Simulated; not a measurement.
# Lattice dynamics of KCl (Pm-3m), part 3 of 3

How does KCl (Pm-3m) vibrate, and is this structure a minimum?

DFT LDA, scalar-relativistic, plane waves, PAW; PAW set soft_1.

So far, highest frequency on the path or at a solved wavevector (cm⁻¹): step 6 (phonons on a q mesh) 214. The relaxed cell has a = 3.636 Å (conventional setting).

## (7) The same by displaced supercells

Finite displacements in a 2×2×2 supercell give force constants from forces alone. They are exact at the wavevectors that the supercell holds, where they check the linear-response result.

File input.yaml:

```yaml
crystal:
  lattice:
    - [3.6364136643, 0.0, 0.0]
    - [0.0, 3.6364136643, 0.0]
    - [0.0, 0.0, 3.6364136643]
  atoms:
    - { symbol: K, position: [0.0, 0.0, 0.0] }
    - { symbol: Cl, position: [0.5, 0.5, 0.5] }
kpoints:
  mp_grid: { grid: [8, 8, 8] }
hamiltonian:
  xc: lda
  pseudopotentials: { kind: paw, paw: { folder: soft_1 }, xc_functional: pbe }
scf:
  occupations: { method: fixed }
output:
  eigenvalues: true
phonons:
  method: fd
  supercell: [2, 2, 2]
  temperatures: { t_max: 1000, t_step: 50 }
  qpath:
    path:
      - [[0.0, 0.0, 0.0], [0.0, 0.5, 0.0], [0.5, 0.5, 0.0], [0.0, 0.0, 0.0], [0.5, 0.5, 0.5], [0.0, 0.5, 0.0]]
      - [[0.5, 0.5, 0.5], [0.5, 0.5, 0.0]]
    npoints: 10
  non_analytic_term:
    high_frequency_dielectric_tensor: [[2.825, 0.0, 0.0], [0.0, 2.825, 0.0], [0.0, 0.0, 2.825]]
    born_effective_charges:
      - { species: K, tensor: [[1.1838, 0.0, 0.0], [0.0, 1.1838, 0.0], [0.0, 0.0, 1.1838]] }
      - { species: Cl, tensor: [[-1.1838, 0.0, 0.0], [0.0, -1.1838, 0.0], [0.0, 0.0, -1.1838]] }
    source: "zone-centre run at this cell"
```

Started as:

```sh
dft run input.yaml --threads 4 --pin off --max-ram 10240MiB --backend cpu --events-out ev --progress --plain --runs-dir out
```

Numbers of over 12 decimals in the logs are rounded to 6 here.

The program printed:

```text
[...]
Crystal: 16 atoms, lattice volume = 384.689 Å³
Basis set: ecut = 420 eV, 7497 PW (Γ)
Bands: 80, of which v1, the nominal top of the filled ones, is band 64 counted from 1 (63 counted from 0)
Symmetry: 384 space group operations
k-points: 10 of 64
[...]
SCF iter   1: F=—  HF=-20353.858557 eV  |F-HF|=—  |Δ(HF+E_count)|=         —  Δρ=1.28e-8  dr2=2.78e-13  ethr=1.00e-12  ⟨swp⟩=3.0  Hψ=2020  notcnv=0
[...]
SCF iter   2: F=-20353.858557 eV  HF=-20353.858557 eV  |F-HF|=7.28e-12  |Δ(HF+E_count)|=  7.28e-12  Δρ=5.85e-9  dr2=4.21e-14  ethr=1.00e-12  ⟨swp⟩=2.3  Hψ=1479  notcnv=0
SCF 1 converged in 2 iterations: F = -20353.858557 eV  dr2 = 4.21e-14
[...]
Symmetry: 6 space group operations
k-points: 13 of 64 (time reversal used)
[...]
SCF iter   7: F=-20353.858550 eV  HF=-20353.858550 eV  |F-HF|=0.00e0  |Δ(HF+E_count)|=  7.28e-12  Δρ=2.29e-8  dr2=2.63e-12  ethr=1.00e-12  ⟨swp⟩=6.0  Hψ=4484  notcnv=0
SCF 2 converged in 7 iterations: F = -20353.858550 eV  dr2 = 2.63e-12
[...]
SCF iter   7: F=-20353.858550 eV  HF=-20353.858550 eV  |F-HF|=7.28e-12  |Δ(HF+E_count)|=    0.00e0  Δρ=1.17e-8  dr2=4.56e-13  ethr=1.00e-12  ⟨swp⟩=5.9  Hψ=3944  notcnv=0
SCF 3 converged in 7 iterations: F = -20353.858550 eV  dr2 = 4.56e-13
SCF converged after 2 iterations
Free energy (F): -20353.858557 eV
[...]
Internal energy: -20353.858557 eV  (E = F + TS)
E sigma→0 (E₀):  -20353.858557 eV
Fermi energy:    3.279776 eV
[...]
--- Band table (eV; the first three rows and the last of 10) ---
  k-point 0: bands = [... 60 lower, 3.0414, 3.2798, 3.2798, 3.2798, 8.4008, 9.1564, 9.1564, 9.1564, ... 12 higher]
  k-point 1: bands = [... 60 lower, 3.0316, 3.0316, 3.2309, 3.2309, 8.8247, 9.4510, 9.4510, 9.4550, ... 12 higher]
  k-point 2: bands = [... 60 lower, 3.1180, 3.1180, 3.1180, 3.1180, 9.7503, 9.7503, 9.8798, 9.8798, ... 12 higher]
  k-point 9: bands = [... 60 lower, 2.2195, 2.2195, 2.2195, 2.2195, 11.4403, 11.4403, 11.4403, 11.4403, ... 12 higher]
--- Phonons: 2 displaced members + reference (amplitude 0.0025 Å, Σ member SCF iterations 14) ---
  symmetry images taken by strict's conditions (phonons.symmetry_images: auto; settled by no image being taken that strict refuses)
  ASR residual: 2.903e-4 → 0.000e0 eV/Å²; symmetrization residual: 2.142e-5 eV/Å²
  largest component of a force at the reference: 3.3e-29 eV/Å
  ASR residual per site (eV/Å²): 1.92e-4 2.90e-4
  Γ frequencies (cm⁻¹): 0.00 0.00 0.00 136.06 136.06 136.06
[...]
```

Run time: 17 s. Hardware: 4 threads of Arm Neoverse V2, shared host; peak memory 0.97 GiB; 64 s of CPU time.

Numbers from this step:

```yaml
atoms_in_the_supercell: 16
sum_rule_residual_before_enforcement: 2.90e-4 eV/Å²
```

Interpolated from a 2×2×2 supercell, rough between the solved points, with the LO-TO term (at Γ the limit along the path; where Γ stands inside the path, tables give the limit on arrival). The phonon branches at the labelled points (cm⁻¹):

```
    point  branch 1  branch 2  branch 3  branch 4  branch 5  branch 6
        Γ         0         0         0       136       136       214
  halfway        47        47       103       124       124       207
        X        87        87        96        96       172       178
  halfway        84        91       110       124       158       169
        M        80        85       116       116       169       169
  halfway        59        83       114       122       154       175
        Γ         0         0         0       136       136       214
  halfway        90        90       130       143       143       153
        R       128       128       128       153       153       153
  halfway       107       108       119       124       152       164
        X        87        87        96        96       172       178
jump to R       128       128       128       153       153       153
  halfway       107       120       120       124       163       163
        M        80        85       116       116       169       169
```

The phonon branches as a text plot (rows in cm⁻¹):

```
    210 |****                   ****
    201 |    **                *    *
    192 |                     *      **
    183 |      *
    174 |       ****         *         *              ****
    165 |      *  ***********                      *** *     ****
    156 |           *     ****          *  ************   ***
    147 |                     **        *****    *
    138 |**   *           ***   ********          *        **
    129 |  *        *    *     **       ***  ****  *      *
    120 |   **     * ****    **            **    *****     ******
    111 |     *   * **  **   *         *   *       ****     **
    103 |   *  * ***      *** *          **         *****     *
     94 |       ****     ****        ** *             ****    **
     85 |      **********    * *                        **     **
     76 |              ****            *
     67 |  *  *            ** *     *
     58 |    *               *  *    **
     49 |   *                 **
     40 | *                    **   *
     31 |  *                     * *
     22 |**                     ** *
     13 |*                       *
      4 |                         *
         Γ      X      M          Γ            R        X|R     M
```

The phonon density of states has structure finer than the step of the table below, so its rows give means over 10 cm⁻¹, whole bins alone (the curve runs from 1 to 215 cm⁻¹). Peaks (cm⁻¹: height): 115.0: 0.0793, 121.0: 0.0813, 167.0: 0.0716.

Tetrahedra on a 18×18×18 mesh, mean over bins of 2 cm-1. Interpolated from a 2×2×2 supercell, rough between the solved points. The phonon density of states by wavenumber; means over each step:

```csv
wavenumber (cm⁻¹),phonon density of states (1/cm⁻¹/cell)
10,2.2e-4
20,0.00103
30,0.00264
40,0.00493
50,0.00838
60,0.0133
70,0.0210
80,0.0376
90,0.0440
100,0.0519
110,0.0660
120,0.0752
130,0.0614
140,0.0363
150,0.0435
160,0.0630
170,0.0375
180,0.0139
190,0.00915
200,0.00628
210,0.00268
```

At Γ the two methods differ by at most 0.0 cm⁻¹.

## (8) Outcome

```json
{
  "space group after relaxation (within 0.01 Å)": "Pm-3m",
  "volume per atom": "24.0 Å³",
  "gap on the k-mesh": "5.12 eV",
  "highest optical mode at the zone centre (no LO-TO term)": "136 cm⁻¹",
  "top of the zone-centre spectrum with the field": "214 cm⁻¹",
  "lowest optical zone-centre mode": "136 cm⁻¹",
  "mean high-frequency dielectric constant": "2.83",
  "mean static dielectric constant": "6.99",
  "largest Born charge (third of the trace)": "1.18 e",
  "lowest mode on the q mesh (acoustic modes at Γ apart)": "47.7 cm⁻¹",
  "highest frequency on the path or at a solved wavevector": "214 cm⁻¹",
  "zero-point energy per atom": "22.9 meV",
  "heat capacity at 300 K": "24.2 J/(mol atoms K)",
  "vibrational entropy at 300 K": "39.6 J/(mol atoms K)",
  "Debye temperature (second moment)": "238 K",
  "imaginary modes on the 4×4×4 q mesh": "none"
}
```

**Reading.** The structure is a minimum as far as tested: no mode is imaginary at the 10 irreducible wavevectors of the 4×4×4 mesh, and the softest away from the acoustic zeros lies at 48 cm⁻¹. Without the field, the optical modes at Γ form one degenerate level at 136 cm⁻¹. With the macroscopic field of the longitudinal modes the top of the zone-centre spectrum lies at 214 cm⁻¹, against 136 cm⁻¹ without it. Lattice motion raises the mean dielectric constant from 2.825 to 6.991. The strongest infrared line is at 136 cm⁻¹. Finite displacements and linear response differ by 0.0 cm⁻¹ in the highest zone-centre mode. The PAW files were made for PBE and serve the other functionals too. These are harmonic frequencies at zero temperature: anharmonic shifts, linewidths and thermal expansion are left out.

[Logs are printed without paths, hosts, clocks, repeated set-up lines and the standing remarks that a program may print on its own settings, such as how far it seeks lower states.]

[Hosts, paths, dates, database ids (printed as entryN), source tags and the programs' standing remarks are cut or masked in the printed files.]
